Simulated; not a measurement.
# SrO (Fm-3m): Ag_Sr, q = +1, part 2 of 2

How does the lattice of SrO (Fm-3m) respond to Ag_Sr at charge +1, and which states lie at the filling edge? The model is a cell of 54 host atoms with 1 Sr taken out and 1 Ag put in.

Plane-wave PAW DFT, r2SCAN; relaxation and single points of a defect supercell at fixed charge in a uniform background.

So far: Starting point; Geometry, r2SCAN.

### 3. Single point on the relaxed structure

Level of this step: plane-wave PAW DFT, r2SCAN; single point of a charged defect supercell on the structure relaxed with r2SCAN; PAW set soft_1.

The relaxed structure is kept and the sampling changed to a 2×2×2 shifted mesh. This run also reports how far each state near the gap is spread, and the spin density at the nuclei.

The sampling is now a 2×2×2 shifted mesh.

Input file qp1_M2.point/input.yaml:

```yaml
crystal:
  checkpoint: "../qp1_M2.relax.run"
  host: checkpoint
total_charge: 1
basis:
  ecutwfc: 500
  xc_grid: 2
hamiltonian:
  xc: r2scan
  pseudopotentials: { kind: paw, paw: { folder: soft_1 } }
kpoints:
  mp_grid: { grid: [2, 2, 2], shift: [0.5, 0.5, 0.5] }
magnetization:
  spin_polarized: true
  initial_magnetization: 2
  spin_locking: { lock_magnetization: hard }
scf:
  occupations: { method: fermi_dirac, width: 0.01 }
  max_iter: 100
output:
  forces: true
  eigenvalues: true
  charged_corrections:
    epsilon: 3.86
    static_epsilon: 21.43
    defect_position: [0.5, 0.5, 0.5]
  eigenstates: { localisation: true }
  populations: true
  efg: {}
checkpoint:
  read: "../qp1_M2.relax.run"
  write: "../qp1_M2.point.run"
  compress: false
  write_wavefunctions: false
  write_every: 100000
```

Launch:

```bash
$ dft run input.yaml --threads 4 --pin off --max-ram 15073MiB --backend cpu --events-out ev --progress --plain --runs-dir out
```

Numbers of over 12 decimals in the logs are rounded to 6 here.

The program printed:

```text
[...]
crystal.checkpoint: the structure is that of <dir>, a `relax` run, at its step 5: its result, under r2scan at a charge of 1 e; 54 atoms read, 0 with a starting moment; crystal.structure_sha256 for this input is
Sr, Ag: output.efg is read without spin–orbit coupling, which moves field gradients at and beside such atoms by some per cent and up to a factor of two; PAW files take it under magnetization.noncollinear and magnetization.spin_orbit
[...]
Crystal: 54 atoms, lattice volume = 927.516 Å³
Basis set: ecut = 500 eV, 23505 PW (Γ), exchange–correlation on 160×160×160 points (8 copies of the dense FFT grid, shifted against one another)
Bands: 275, of which v1, the nominal top of the filled ones, is band 220 counted from 1 (219 counted from 0)
Symmetry: 1 space group operations
[...]
k-points: 4 of 8 (time reversal used)
[...]
Stability of the state it starts from, as read at its close in the collinear treatment: not read, because the mixer in use, unlike msr1, does not test its closes by its own steps (another_mixer); its run was given moments
Starting moments: Σ|m| = 2 μB on 54 of 54 sites; this step starts from the density that it was given
[...]
SCF iter   1: F=—  HF=-115481.454776 eV  |F-HF|=—  |Δ(HF+E_count)|=         —  Δρ=3.89e-4 (↑2.57e-4 ↓3.89e-4)  dr2=2.89e-3  dr2_τ=3.93e-5  dr2_m=1.94e-4  M=2.000 μB ∫|m|=2.445 μB  β_m=1.20  ethr=3.47e-7  ⟨swp⟩=12.6  Hψ=21837  notcnv=0  defer=28
eigensolver tolerance schedule calibrated: the retry pair's looser diagonalisation under-reported the residual by θ = 0.47 (0.12/decade); [...]
[...]
SCF iter   2: F=—  HF=-115481.454352 eV  |F-HF|=—  |Δ(HF+E_count)|=   4.25e-4  Δρ=1.54e-4 (↑1.42e-4 ↓1.54e-4)  dr2=5.13e-4  dr2_τ=1.03e-5  dr2_m=2.75e-6  M=2.000 μB ∫|m|=2.446 μB  β_m=1.20  ethr=3.47e-7  ⟨swp⟩=2.8  Hψ=4112  notcnv=0  defer=8  κ⁻¹=1.0e0(r=1)
[...]
SCF iter   8: F=-115481.456066 eV  HF=-115481.456066 eV  |F-HF|=4.42e-9  |Δ(HF+E_count)|=   1.70e-7  Δρ=1.68e-6 (↑1.49e-6 ↓1.68e-6)  dr2=5.40e-8  dr2_τ=9.22e-10  dr2_m=8.87e-10  M=2.000 μB ∫|m|=2.447 μB  ethr=1.60e-11  ⟨swp⟩=11.0  Hψ=12160  notcnv=0
SCF 1 converged in 8 iterations: F = -115481.456066 eV  dr2 = 5.40e-8
[...]
this state was not tested for a lower state beside it, because the mixer in use, unlike msr1, does not test its closes by its own steps (another_mixer; see scf.mixing.algorithm and scf.lower_state_search)
SCF converged after 8 iterations
Magnetization: 2.0000 μB (221.0000 up, 219.0000 down)
Absolute magnetization: 2.4446 μB (∫|ρ↑−ρ↓|, with the PAW one-centre terms)
[...]
Per-site moments (μB) at R_I (Å): [(-2.701787901556088e-5, 1.065635), (0.040511, 1.059306), (-2.832089310973919e-5, 1.065821), [... 51 left out ...]
Free energy (F): -115481.456066 eV
[...]
Internal energy: -115481.456066 eV  (E = F + TS)
E sigma→0 (E₀):  -115481.456066 eV
Fermi energy:    7.790652 (↑ 9.549655, ↓ 7.788650) eV
[...]
--- Forces (eV/Å), atoms counted from 1 ---
  atom   1  Sr     0.00142450     0.00176218     0.00120705
  atom   2  O      0.00354216    -0.00111089    -0.00199296
  [... 6 atoms left out ...]
  atom   9  Sr     0.00066339    -0.00227197    -0.00237346
  [... 5 atoms left out ...]
  atom  15  Sr     0.00451914    -0.00318489     0.00085225
  [... 11 atoms left out ...]
  atom  27  Ag     0.00005519    -0.00064011    -0.00105789
  [... 2 atoms left out ...]
  atom  30  O      0.00208783     0.00281504     0.01357541
  atom  31  Sr     0.00073113    -0.00502898     0.00390481
  [... 2 atoms left out ...]
  atom  34  O      0.00204978     0.01200524     0.00182125
  [... 1 atom left out ...]
  atom  36  O     -0.01166711    -0.00193497    -0.00172131
  [... 9 atoms left out ...]
  atom  46  O      0.01187908     0.00195215     0.00098042
  [... 1 atom left out ...]
  atom  48  O     -0.00176267    -0.01247049    -0.00299044
  [... 3 atoms left out ...]
  atom  52  O     -0.00140239    -0.00246797    -0.01291186
  [... 2 atoms left out ...]
  max |Σ_I F_I| component: 3.43e-3 eV/Å
--- PAW observables at the nuclei: V_zz in 10²¹ V/m², potentials from the cell's mean, atoms counted from 1 ---
  [... 16 lines on atoms farther from the defect left out ...]
  atom   9  Sr V_zz =    +2.390281   η = 0.1199   by run symmetry: allowed
            electrostatic potential = -5511.214173 V   contact ρ = 414135.694743 e/Å³   contact ρ_s (e/Å³): all electrons -0.109747, valence -0.104776
  [... 10 lines on atoms farther from the defect left out ...]
  atom  15  Sr V_zz =    +2.412805   η = 0.1278   by run symmetry: allowed
[...]
atom  27  Ag V_zz =    -0.024389   η = 0.5200   by run symmetry: allowed
[...]
atom  30  O  V_zz =   +11.004712   η = 0.0001   by run symmetry: allowed
[...]
atom  31  Sr V_zz =    +2.407448   η = 0.1282   by run symmetry: allowed
[...]
atom  34  O  V_zz =   +11.004461   η = 0.0002   by run symmetry: allowed
[...]
atom  36  O  V_zz =   +11.011886   η = 0.0002   by run symmetry: allowed
[...]
atom  46  O  V_zz =   +10.987068   η = 0.0003   by run symmetry: allowed
[...]
atom  48  O  V_zz =   +10.990283   η = 0.0000   by run symmetry: allowed
[...]
atom  52  O  V_zz =   +10.995830   η = 0.0001   by run symmetry: allowed
[...]
--- Charged-cell corrections in eV (Makov–Payne, q = +1.000 e, ε = 3.860 of the electrons, 21.430 with the ions) ---
[...]
E_corr1          = +0.552417  (monopole, q²α_M/2εL)
  F Makov-Payne    = n/a  (the rows are of the electrons' constant alone; dft place-levels tells what screens the charge)
[...]
--- Band table (eV; the first three rows and the last of 8) ---
[...]
[... further k-points left out ...]
--- Löwdin populations: 54 sites ---
  site symbol       q [e]    m [muB]
     0     Sr      8.3322    -0.0001
     1      O      7.3485     0.0429
  [... 6 atoms left out ...]
     8     Sr      8.3264    -0.0023
  [... 5 atoms left out ...]
    14     Sr      8.3264    -0.0023
  [... 11 atoms left out ...]
    26     Ag     18.0589     0.3850
  [... 2 atoms left out ...]
    29      O      7.1995     0.2762
    30     Sr      8.3264    -0.0023
  [... 2 atoms left out ...]
    33      O      7.1995     0.2762
  [... 1 atom left out ...]
    35      O      7.1994     0.2761
  [... 9 atoms left out ...]
    45      O      7.1999     0.2754
  [... 1 atom left out ...]
    47      O      7.1998     0.2757
  [... 3 atoms left out ...]
    51      O      7.1997     0.2759
  [... 2 atoms left out ...]
  spilling = 0.016895 (of n_electrons = 440.000000)
```

It took 5 min on 4 threads of Arm Neoverse V1, shared host; peak memory 6.6 GiB.

The column dr2 measures how far the density is from self-consistency, as an energy; F and HF (Harris–Foulkes) agree once it is small.

Under r2SCAN at a 2×2×2 shifted mesh the largest force component on this structure is 0.01 eV/Å.

States next to the filling edge at the first k-point, on the run's own zero (eigenstates.tsv). The participation number counts the atoms that a state is spread over, of 54; bands count from 0.

```csv
spin,band,energy (eV),occupation,participation,largest share on,share
down,213,7.372,1.00,20.1,O10,0.07
down,214,7.380,1.00,17.1,O22,0.08
down,215,7.386,1.00,19.0,O28,0.09
down,216,7.386,1.00,19.0,O28,0.09
down,217,7.471,1.00,20.6,O28,0.07
down,218,7.471,1.00,20.6,O54,0.07
down,219,8.122,0.00,5.8,Ag27,0.25
down,220,8.123,0.00,5.8,Ag27,0.25
down,221,11.874,0.00,47.6,Sr13,0.03
down,222,11.874,0.00,47.7,Sr49,0.03
down,223,11.919,0.00,47.5,Sr13,0.03
up,215,7.370,1.00,19.6,O10,0.07
up,216,7.374,1.00,16.5,O18,0.09
up,217,7.376,1.00,17.7,O28,0.10
up,218,7.376,1.00,17.8,O28,0.10
up,219,7.463,1.00,19.3,O28,0.07
up,220,7.463,1.00,19.3,O54,0.07
up,221,11.871,0.00,47.6,Sr13,0.03
up,222,11.871,0.00,47.6,Sr49,0.03
up,223,11.900,0.00,20.7,Ag27,0.17
up,224,11.914,0.00,47.5,Sr13,0.03
up,225,12.346,0.00,46.8,Sr17,0.03
```

Under r2SCAN at the first k-point of a 2×2×2 shifted mesh, the highest filled state is spin down, spread over 21 of 54 atoms, and the lowest empty one, 0.65 eV above it, is spin down, spread over 6 of 54 atoms.

Valence electrons by atom (Löwdin), nearest atoms first, with the excess over far atoms of the same element, which can also hold differences between inequivalent host sites (the log counts sites from 0):

| atom | distance from the centre (Å) | electrons | excess |
| --- | --- | --- | --- |
| Ag27 | 0.00 | 18.059 | - |
| O34 | 2.47 | 7.199 | -0.170 |
| O36 | 2.47 | 7.199 | -0.170 |
| O30 | 2.47 | 7.199 | -0.170 |
| O46 | 2.47 | 7.200 | -0.169 |
| O52 | 2.47 | 7.200 | -0.169 |
| O48 | 2.47 | 7.200 | -0.169 |
| Sr15 | 3.63 | 8.326 | -0.003 |

The largest moments in the atoms' spheres: Ag27 0.49, O30 0.25, O34 0.25, O36 0.25, O52 0.25, O48 0.25 μB.

Isotropic hyperfine couplings from the contact spin densities (Fermi contact term with core polarisation, no dipolar part), the largest:

| atom | isotope | distance from the centre (Å) | contact spin density (e/Å³) | A (MHz) |
| --- | --- | --- | --- | --- |
| Ag27 | 107Ag | 0.00 | -7.13 | 96.0 |
| O36 | 17O | 2.47 | 0.434 | -19.5 |
| O34 | 17O | 2.47 | 0.434 | -19.5 |
| O30 | 17O | 2.47 | 0.434 | -19.5 |
| O48 | 17O | 2.47 | 0.434 | -19.5 |
| O52 | 17O | 2.47 | 0.434 | -19.5 |
| O46 | 17O | 2.47 | 0.433 | -19.5 |
| O2 | 17O | 7.74 | 0.0637 | -2.9 |
| Sr9 | 87Sr | 3.63 | -0.110 | 1.6 |
| Sr11 | 87Sr | 3.63 | -0.110 | 1.6 |

From the caveats of place-levels on the r2SCAN run of this state at a 2×2×2 shifted mesh, each cut to its opening words:

- charge +1 (2 μB): it parts from the run at its places by a charge that spreads by about 1.6 Å along one vector (1.5 Å or more is wide), by its potential at epsilon 3.86, taken [...]
- charge +1 (2 μB): its alignment with the host at atomic sites is doubtful: the cell is too small to show whether the defect's potential has decayed: take a larger one
- charge +1 (2 μB): flagged: stability check not made

### 4. What came out

```json
{
 "charge": "+1",
 "total moment": "2.00 μB, locked in the input",
 "energy gained in the first finished relaxation of this state as set up": "0.59 eV, from the randomly displaced start",
 "largest displacement from the ideal sites": "0.11 Å",
 "neighbours of Ag27": "O 2.47, O 2.47, O 2.47, O 2.47, O 2.47, O 2.47 Å",
 "move of Ag27 off its site": "0.00 Å",
 "highest filled state at the first k-point": "spin down, spread over 21 of 54 atoms",
 "lowest empty state at the first k-point": "0.65 eV above it, spin down, spread over 6 of 54 atoms",
 "largest moment in an atom's sphere": "0.49 μB on Ag27"
}
```

In words: At charge +1 the cell relaxes by 0.59 eV from its start (a figure that depends in part on that start) in its first finished relaxation; after the last one (r2SCAN) atoms stand up to 0.11 Å from the ideal sites; at the first k-point the highest filled state is spread over 21 of 54 atoms and the lowest empty one lies 0.65 eV above it. place-levels (r2SCAN) holds charge +1 at 2 μB (lowest) and 0 μB (0.10 eV over the lowest), and puts (+1/0) at 0.27 eV above the valence top, with a gap of 3.80 eV. The energy fell by 0.591 eV from the randomly displaced start; against the sites as typed, O36 ends farthest off, by 0.11 Å. Against a neutral run at the same places, place-levels reads the difference in charge as wide (1.62 Å where it is widest against the cell, wide from 1.55 Å); the carrier so read can be that of either run. What this leaves open: r2SCAN makes the gap too small and tends to spread out bound carriers; spin–orbit coupling, which can matter with heavy atoms, is left out.

[Logs are printed without paths, hosts, clocks, repeated set-up lines and the standing remarks that a program may print on its own settings, such as how far it seeks lower states.]

[Hosts, paths, dates, database ids (printed as entryN), source tags and the programs' standing remarks are cut or masked in the printed files.]

[A defect's name tells the site on which it was built; relaxed atoms can leave that site.]

[For some hosts the program warned that the k-mesh of the response run may be too coarse for force constants and the static dielectric constant; such warnings are not shown here.]
